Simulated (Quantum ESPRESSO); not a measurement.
# VSe: a ladder in cutoff, mesh and threshold together

Wanted: the cheapest choice of cutoff, mesh and threshold together that holds the magnetic results of VSe.

Calculated with Quantum ESPRESSO 7.5; PBE; plane waves with GBRV 1.5 PBE potentials, no spin-orbit coupling (settings of the first rung).

The database entry behind the starting cell is an old determination (1939), so it need not match the best structure at ambient conditions.

## 1. Set-up

The structure is hexagonal, space group P6_3/mmc (No. 194). The conventional cell has a = 3.582 Å, b = 3.582 Å, c = 5.992 Å, α = 90.00°, β = 90.00°, γ = 120.00°. V has 6 Se at 2.55 Å nearest. Nearest to Se lie 6 V at 2.55 Å. Farther neighbours and most contacts between anions are not listed.

The cell comes from the Crystallography Open Database.

## 2. Rung 1, start ferro ++

pw.in

```
&CONTROL
  calculation = 'scf'
  prefix = 'pwscf'
  outdir = './tmp'
  pseudo_dir = './pseudo'
  disk_io = 'nowf'
/
&SYSTEM
  ibrav = 0
  nat = 4
  ntyp = 2
  ecutwfc = 22
  ecutrho = 154
  nbnd = 29
  occupations = 'smearing'
  smearing = 'fd'
  degauss = 0.00367493
  nspin = 2
  starting_magnetization(1) = 0.1538
  starting_magnetization(2) = 0
/
&ELECTRONS
  conv_thr = 4d-06
  electron_maxstep = 150
  mixing_beta = 0.3
/
ATOMIC_SPECIES
V      50.9415 v_pbe_v1.4.uspp.F.UPF
Se     78.9710 se_pbe_v1.uspp.F.UPF
CELL_PARAMETERS angstrom
   3.5820000000    0.0000000000    0.0000000000
  -1.7910000000    3.1021029964    0.0000000000
   0.0000000000    0.0000000000    5.9920000000
ATOMIC_POSITIONS crystal
V       0.0000000000    0.0000000000    0.0000000000
V       0.0000000000    0.0000000000    0.5000000000
Se      0.3333333333    0.6666666667    0.2500000000
Se      0.6666666667    0.3333333333    0.7500000000
K_POINTS automatic
4 4 2 0 0 0
```

Run with:

```bash
$ OMP_NUM_THREADS=1 mpirun -n 2 pw.x -nk 2 -in pw.in > pw.out
```

The log of the run:

```text
Program PWSCF v.7.5 starts

     Message from routine setup:
     using ibrav=0 with symmetry is DISCOURAGED, use correct ibrav instead

     K-points division:     npool     =       2
     Subspace diagonalization in iterative solution of the eigenvalue problem:

     bravais-lattice index     =            0
     lattice parameter (alat)  =       6.7690  a.u.
     unit-cell volume          =     449.3143 (a.u.)^3
     number of atoms/cell      =            4
     number of atomic types    =            2
     number of electrons       =        38.00
     number of Kohn-Sham states=           29
     kinetic-energy cutoff     =      22.0000  Ry
     charge density cutoff     =     154.0000  Ry
     scf convergence threshold =      4.0E-06
     mixing beta               =       0.3000
     number of iterations used =            8  plain     mixing
     Exchange-correlation= SLA  PW   PBE  PBE
                           (   1   4   3   4   0   0   0)

     celldm(1)=   6.768999  celldm(2)=   0.000000  celldm(3)=   0.000000
     celldm(4)=   0.000000  celldm(5)=   0.000000  celldm(6)=   0.000000

     crystal axes: (cart. coord. in units of alat)
               a(1) = (   1.000000   0.000000   0.000000 )
               a(2) = (  -0.500000   0.866025   0.000000 )
               a(3) = (   0.000000   0.000000   1.672808 )

     reciprocal axes: (cart. coord. in units 2 pi/alat)
               b(1) = (  1.000000  0.577350 -0.000000 )
               b(2) = (  0.000000  1.154701  0.000000 )
               b(3) = (  0.000000 -0.000000  0.597797 )

     PseudoPot. # 1 for V  read from file:
     v_pbe_v1.4.uspp.F.UPF
     Pseudo is Ultrasoft + core correction, Zval = 13.0

     PseudoPot. # 2 for Se read from file:
     se_pbe_v1.uspp.F.UPF
     Pseudo is Ultrasoft + core correction, Zval =  6.0

     atomic species   valence    mass     pseudopotential
     V                13.00    50.94150     V ( 1.00)
     Se                6.00    78.97100     Se( 1.00)

     Starting magnetic structure
     atomic species   magnetization
     V               0.154
     Se              0.000

     24 Sym. Ops., with inversion, found (12 have fractional translation)

   Cartesian axes

     site n.     atom                  positions (alat units)
         1        V      tau(   1) = (   0.0000000   0.0000000   0.0000000  )
         2        V      tau(   2) = (   0.0000000   0.0000000   0.8364042  )
         3        Se     tau(   3) = (  -0.0000000   0.5773503   0.4182021  )
         4        Se     tau(   4) = (   0.5000000   0.2886751   1.2546064  )

     number of k points=     8  Fermi-Dirac smearing, width (Ry)=  0.0037
                       cart. coord. in units 2pi/alat
        k(    1) = (   0.0000000   0.0000000   0.0000000), wk =   0.0312500
        k(    2) = (   0.0000000   0.0000000  -0.2988985), wk =   0.0312500
        k(    3) = (   0.0000000   0.2886751   0.0000000), wk =   0.1875000
        k(    4) = (   0.0000000   0.2886751  -0.2988985), wk =   0.1875000
        k(    5) = (   0.0000000  -0.5773503   0.0000000), wk =   0.0937500
        k(    6) = (   0.0000000  -0.5773503  -0.2988985), wk =   0.0937500
        k(    7) = (   0.2500000   0.4330127   0.0000000), wk =   0.1875000
        k(    8) = (   0.2500000   0.4330127  -0.2988985), wk =   0.1875000

     Dense  grid:    14487 G-vectors     FFT dimensions: (  27,  27,  48)

     Smooth grid:     6279 G-vectors     FFT dimensions: (  24,  24,  36)

     Check: negative core charge=   -0.000006
     Generating pointlists ...
     new r_m :   0.2941 (alat units)  1.9906 (a.u.) for type    1
     new r_m :   0.2941 (alat units)  1.9906 (a.u.) for type    2

     Initial potential from superposition of free atoms

     starting charge      37.9974, renormalised to      38.0000

     negative rho (up, down):  3.323E-03 2.429E-03
     Starting wfcs are   28 randomized atomic wfcs +    1 random wfcs

     Self-consistent Calculation

     iteration #  1     ecut=    22.00 Ry     beta= 0.30
     Davidson diagonalization with overlap
     ethr =  1.00E-02,  avg # of iterations =  4.0

     Threshold (ethr) on eigenvalues was too large:
     Diagonalizing with lowered threshold

     Davidson diagonalization with overlap
     ethr =  2.26E-04,  avg # of iterations =  2.2

     negative rho (up, down):  2.923E-03 3.484E-03

     total energy              =    -377.02739066 Ry
     estimated scf accuracy    <       0.08656918 Ry

     total magnetization       =     3.49 Bohr mag/cell
     absolute magnetization    =     3.64 Bohr mag/cell

     iteration #  2     ecut=    22.00 Ry     beta= 0.30
     Davidson diagonalization with overlap
     ethr =  2.28E-04,  avg # of iterations =  1.1

     negative rho (up, down):  2.290E-03 4.808E-03

     total energy              =    -377.03154478 Ry
     estimated scf accuracy    <       0.03365695 Ry

     total magnetization       =     3.69 Bohr mag/cell
     absolute magnetization    =     3.85 Bohr mag/cell

     [... further iterations left out ...]

     iteration # 11     ecut=    22.00 Ry     beta= 0.30
     Davidson diagonalization with overlap
     ethr =  1.16E-07,  avg # of iterations =  3.4

     negative rho (up, down):  1.243E-03 6.331E-03

     total energy              =    -377.03942544 Ry
     estimated scf accuracy    <       0.00015180 Ry

     total magnetization       =     4.15 Bohr mag/cell
     absolute magnetization    =     4.35 Bohr mag/cell

     iteration # 12     ecut=    22.00 Ry     beta= 0.30
     Davidson diagonalization with overlap
     ethr =  1.16E-07,  avg # of iterations =  3.8

     negative rho (up, down):  1.256E-03 6.316E-03

     Magnetic moment per site  (integrated on atomic sphere of radius R)
     atom   1 (R=0.294)  charge= 11.1547  magn=  1.9348
     atom   2 (R=0.294)  charge= 11.1547  magn=  1.9348
     atom   3 (R=0.294)  charge=  4.0181  magn= -0.0406
     atom   4 (R=0.294)  charge=  4.0181  magn= -0.0406

     End of self-consistent calculation

     [... lines left out ...]
     the Fermi energy is    13.0516 ev

!    total energy              =    -377.04133720 Ry
     estimated scf accuracy    <       0.00000234 Ry
     smearing contrib. (-TS)   =      -0.00312243 Ry
     internal energy E=F+TS    =    -377.03821476 Ry

     The total energy is F=E-TS. E is the sum of the following terms:
     one-electron contribution =    -133.37597188 Ry
     hartree contribution      =      83.49451650 Ry
     xc contribution           =     -99.11875524 Ry
     ewald contribution        =    -228.03800414 Ry

     total magnetization       =     4.56 Bohr mag/cell
     absolute magnetization    =     4.77 Bohr mag/cell

     convergence has been achieved in  12 iterations

=------------------------------------------------------------------------------=
   JOB DONE.
=------------------------------------------------------------------------------=
```

Wall time 7.2 s (2 MPI ranks of Arm Neoverse V1, shared host); peak memory 0.16 GiB.

Spin moment in the atom's sphere by atom:

| atom | spin moment in the atom's sphere (μB) |
| --- | --- |
| V1 | 1.93 |
| V2 | 1.93 |
| Se3 | -0.04 |
| Se4 | -0.04 |

Read from the output:

- magnetization: 4.555 μB
- final state: ferromagnetic

## 3. Rung 1, start antiferro +-

Changes to pw.in since step 2:

```diff
@@ -10,6 +10,6 @@
   nat = 4
-  ntyp = 2
+  ntyp = 3
   ecutwfc = 22
   ecutrho = 154
-  nbnd = 29
+  nbnd = 27
   occupations = 'smearing'
@@ -19,3 +19,4 @@
   starting_magnetization(1) = 0.1538
-  starting_magnetization(2) = 0
+  starting_magnetization(2) = -0.1538
+  starting_magnetization(3) = 0
 /
@@ -27,3 +28,4 @@
 ATOMIC_SPECIES
-V      50.9415 v_pbe_v1.4.uspp.F.UPF
+V1     50.9415 v_pbe_v1.4.uspp.F.UPF
+V2     50.9415 v_pbe_v1.4.uspp.F.UPF
 Se     78.9710 se_pbe_v1.uspp.F.UPF
@@ -34,4 +36,4 @@
 ATOMIC_POSITIONS crystal
-V       0.0000000000    0.0000000000    0.0000000000
-V       0.0000000000    0.0000000000    0.5000000000
+V1      0.0000000000    0.0000000000    0.0000000000
+V2      0.0000000000    0.0000000000    0.5000000000
 Se      0.3333333333    0.6666666667    0.2500000000
```

The log of the run:

```text
     [... lines left out ...]
Program PWSCF v.7.5 starts
     [... lines left out ...]
     number of atoms/cell      =            4
     [... lines left out ...]
     number of electrons       =        38.00
     number of Kohn-Sham states=           27
     kinetic-energy cutoff     =      22.0000  Ry
     charge density cutoff     =     154.0000  Ry
     scf convergence threshold =      4.0E-06
     [... lines left out ...]
     12 Sym. Ops., with inversion, found
     [... lines left out ...]
     number of k points=     8  Fermi-Dirac smearing, width (Ry)=  0.0037
     [... lines left out ...]
     iteration # 10     ecut=    22.00 Ry     beta= 0.30
     [... lines left out ...]
     Magnetic moment per site  (integrated on atomic sphere of radius R)
     atom   1 (R=0.294)  charge= 11.1413  magn=  1.7252
     atom   2 (R=0.294)  charge= 11.1433  magn= -1.7266
     atom   3 (R=0.294)  charge=  4.0126  magn=  0.0000
     atom   4 (R=0.294)  charge=  4.0126  magn=  0.0000
     [... lines left out ...]
     the Fermi energy is    12.9798 ev
!    total energy              =    -377.03895250 Ry
     estimated scf accuracy    <       0.00000362 Ry
     smearing contrib. (-TS)   =      -0.00237975 Ry
     [... lines left out ...]
     total magnetization       =    -0.00 Bohr mag/cell
     absolute magnetization    =     4.12 Bohr mag/cell
     convergence has been achieved in  10 iterations
```

Run time: 6.1 s. Hardware: 2 MPI ranks; peak memory 0.16 GiB.

Spin moment in the atom's sphere by atom:

| atom | spin moment in the atom's sphere (μB) |
| --- | --- |
| V1 | 1.73 |
| V2 | -1.73 |
| Se3 | 0.00 |
| Se4 | 0.00 |

This step gave:

* magnetization: 0 μB
* final state: antiferromagnetic

## 4. Rung 2, start ferro ++

pw.in

```
&CONTROL
  calculation = 'scf'
  prefix = 'pwscf'
  outdir = './tmp'
  pseudo_dir = './pseudo'
  disk_io = 'nowf'
/
&SYSTEM
  ibrav = 0
  nat = 4
  ntyp = 2
  ecutwfc = 30
  ecutrho = 210
  nbnd = 29
  occupations = 'smearing'
  smearing = 'fd'
  degauss = 0.00367493
  nspin = 2
  starting_magnetization(1) = 0.1538
  starting_magnetization(2) = 0
/
&ELECTRONS
  conv_thr = 4d-07
  electron_maxstep = 150
  mixing_beta = 0.3
/
ATOMIC_SPECIES
V      50.9415 v_pbe_v1.4.uspp.F.UPF
Se     78.9710 se_pbe_v1.uspp.F.UPF
CELL_PARAMETERS angstrom
   3.5820000000    0.0000000000    0.0000000000
  -1.7910000000    3.1021029964    0.0000000000
   0.0000000000    0.0000000000    5.9920000000
ATOMIC_POSITIONS crystal
V       0.0000000000    0.0000000000    0.0000000000
V       0.0000000000    0.0000000000    0.5000000000
Se      0.3333333333    0.6666666667    0.2500000000
Se      0.6666666667    0.3333333333    0.7500000000
K_POINTS automatic
4 4 2 0 0 0
```

The log of the run:

```text
     [... lines left out ...]
Program PWSCF v.7.5 starts
     [... lines left out ...]
     number of atoms/cell      =            4
     [... lines left out ...]
     number of electrons       =        38.00
     number of Kohn-Sham states=           29
     kinetic-energy cutoff     =      30.0000  Ry
     charge density cutoff     =     210.0000  Ry
     scf convergence threshold =      4.0E-07
     [... lines left out ...]
     24 Sym. Ops., with inversion, found (12 have fractional translation)
     [... lines left out ...]
     number of k points=     8  Fermi-Dirac smearing, width (Ry)=  0.0037
     [... lines left out ...]
     iteration # 11     ecut=    30.00 Ry     beta= 0.30
     [... lines left out ...]
     Magnetic moment per site  (integrated on atomic sphere of radius R)
     atom   1 (R=0.294)  charge= 11.1451  magn=  1.6752
     atom   2 (R=0.294)  charge= 11.1451  magn=  1.6752
     atom   3 (R=0.294)  charge=  4.0091  magn= -0.0373
     atom   4 (R=0.294)  charge=  4.0091  magn= -0.0373
     [... lines left out ...]
     the Fermi energy is    13.0112 ev
!    total energy              =    -377.47489234 Ry
     estimated scf accuracy    <       0.00000021 Ry
     smearing contrib. (-TS)   =      -0.00284566 Ry
     [... lines left out ...]
     total magnetization       =     3.89 Bohr mag/cell
     absolute magnetization    =     4.09 Bohr mag/cell
     convergence has been achieved in  11 iterations
```

The job ended after 8.7 s (2 MPI ranks; peak memory 0.2 GiB; 17 s of CPU time).

Read from the output:

* magnetization: 3.885 μB
* final state: ferromagnetic
* largest moment: 1.675 μB

## 5. Rung 2, start antiferro +-

Changes to pw.in since step 4:

```diff
@@ -10,6 +10,6 @@
   nat = 4
-  ntyp = 2
+  ntyp = 3
   ecutwfc = 30
   ecutrho = 210
-  nbnd = 29
+  nbnd = 27
   occupations = 'smearing'
@@ -19,3 +19,4 @@
   starting_magnetization(1) = 0.1538
-  starting_magnetization(2) = 0
+  starting_magnetization(2) = -0.1538
+  starting_magnetization(3) = 0
 /
@@ -27,3 +28,4 @@
 ATOMIC_SPECIES
-V      50.9415 v_pbe_v1.4.uspp.F.UPF
+V1     50.9415 v_pbe_v1.4.uspp.F.UPF
+V2     50.9415 v_pbe_v1.4.uspp.F.UPF
 Se     78.9710 se_pbe_v1.uspp.F.UPF
@@ -34,4 +36,4 @@
 ATOMIC_POSITIONS crystal
-V       0.0000000000    0.0000000000    0.0000000000
-V       0.0000000000    0.0000000000    0.5000000000
+V1      0.0000000000    0.0000000000    0.0000000000
+V2      0.0000000000    0.0000000000    0.5000000000
 Se      0.3333333333    0.6666666667    0.2500000000
```

The log of the run:

```text
     [... lines left out ...]
Program PWSCF v.7.5 starts
     [... lines left out ...]
     number of atoms/cell      =            4
     [... lines left out ...]
     number of electrons       =        38.00
     number of Kohn-Sham states=           27
     kinetic-energy cutoff     =      30.0000  Ry
     charge density cutoff     =     210.0000  Ry
     scf convergence threshold =      4.0E-07
     [... lines left out ...]
     12 Sym. Ops., with inversion, found
     [... lines left out ...]
     number of k points=     8  Fermi-Dirac smearing, width (Ry)=  0.0037
     [... lines left out ...]
     iteration # 12     ecut=    30.00 Ry     beta= 0.30
     [... lines left out ...]
     Magnetic moment per site  (integrated on atomic sphere of radius R)
     atom   1 (R=0.294)  charge= 11.1441  magn=  1.6553
     atom   2 (R=0.294)  charge= 11.1439  magn= -1.6553
     atom   3 (R=0.294)  charge=  4.0101  magn=  0.0000
     atom   4 (R=0.294)  charge=  4.0101  magn=  0.0000
     [... lines left out ...]
     the Fermi energy is    13.0103 ev
!    total energy              =    -377.47394432 Ry
     estimated scf accuracy    <       0.00000011 Ry
     smearing contrib. (-TS)   =      -0.00243246 Ry
     [... lines left out ...]
     total magnetization       =     0.00 Bohr mag/cell
     absolute magnetization    =     3.94 Bohr mag/cell
     convergence has been achieved in  12 iterations
```

The job ended after 9.8 s (2 MPI ranks; peak memory 0.2 GiB; 20 s of CPU time).

Read from the output:

```yaml
magnetization: 0 μB
final_state: antiferromagnetic
largest_moment: 1.655 μB
```

## 6. Rung 3, start ferro ++

pw.in

```
&CONTROL
  calculation = 'scf'
  prefix = 'pwscf'
  outdir = './tmp'
  pseudo_dir = './pseudo'
  disk_io = 'nowf'
/
&SYSTEM
  ibrav = 0
  nat = 4
  ntyp = 2
  ecutwfc = 40
  ecutrho = 280
  nbnd = 29
  occupations = 'smearing'
  smearing = 'fd'
  degauss = 0.00367493
  nspin = 2
  starting_magnetization(1) = 0.1538
  starting_magnetization(2) = 0
/
&ELECTRONS
  conv_thr = 8d-09
  electron_maxstep = 150
  mixing_beta = 0.3
/
ATOMIC_SPECIES
V      50.9415 v_pbe_v1.4.uspp.F.UPF
Se     78.9710 se_pbe_v1.uspp.F.UPF
CELL_PARAMETERS angstrom
   3.5820000000    0.0000000000    0.0000000000
  -1.7910000000    3.1021029964    0.0000000000
   0.0000000000    0.0000000000    5.9920000000
ATOMIC_POSITIONS crystal
V       0.0000000000    0.0000000000    0.0000000000
V       0.0000000000    0.0000000000    0.5000000000
Se      0.3333333333    0.6666666667    0.2500000000
Se      0.6666666667    0.3333333333    0.7500000000
K_POINTS automatic
8 8 4 0 0 0
```

The log of the run:

```text
     [... lines left out ...]
Program PWSCF v.7.5 starts
     [... lines left out ...]
     number of atoms/cell      =            4
     [... lines left out ...]
     number of electrons       =        38.00
     number of Kohn-Sham states=           29
     kinetic-energy cutoff     =      40.0000  Ry
     charge density cutoff     =     280.0000  Ry
     scf convergence threshold =      8.0E-09
     [... lines left out ...]
     24 Sym. Ops., with inversion, found (12 have fractional translation)
     [... lines left out ...]
     number of k points=    30  Fermi-Dirac smearing, width (Ry)=  0.0037
     [... lines left out ...]
     iteration # 13     ecut=    40.00 Ry     beta= 0.30
     [... lines left out ...]
     Magnetic moment per site  (integrated on atomic sphere of radius R)
     atom   1 (R=0.294)  charge= 11.1507  magn=  1.7332
     atom   2 (R=0.294)  charge= 11.1507  magn=  1.7332
     atom   3 (R=0.294)  charge=  4.0108  magn= -0.0335
     atom   4 (R=0.294)  charge=  4.0108  magn= -0.0335
     [... lines left out ...]
     the Fermi energy is    13.0553 ev
!    total energy              =    -377.49352336 Ry
     estimated scf accuracy    <          3.8E-09 Ry
     smearing contrib. (-TS)   =      -0.00221455 Ry
     [... lines left out ...]
     total magnetization       =     4.05 Bohr mag/cell
     absolute magnetization    =     4.23 Bohr mag/cell
     convergence has been achieved in  13 iterations
```

The job ended after 46 s (2 MPI ranks; peak memory 0.3 GiB; 93 s of CPU time).

Numbers from this step:

```yaml
magnetization: 4.046 μB
final_state: ferromagnetic
largest_moment: 1.733 μB
```

(Continued in part 2 of 2.)

[Logs and program files are shortened in this print: banners, set-up blocks, solver, clock and traceback lines can be left out without a mark of their own.]

[Logs are printed without paths, hosts, clocks, repeated set-up lines and the standing remarks that a program may print on its own settings, such as how far it seeks lower states.]

[Hosts, paths, dates, database ids (printed as entryN), source tags and the programs' standing remarks are cut or masked in the printed files.]

[Where a cell is said to come from a database of computed structures, the database is the Materials Project.]
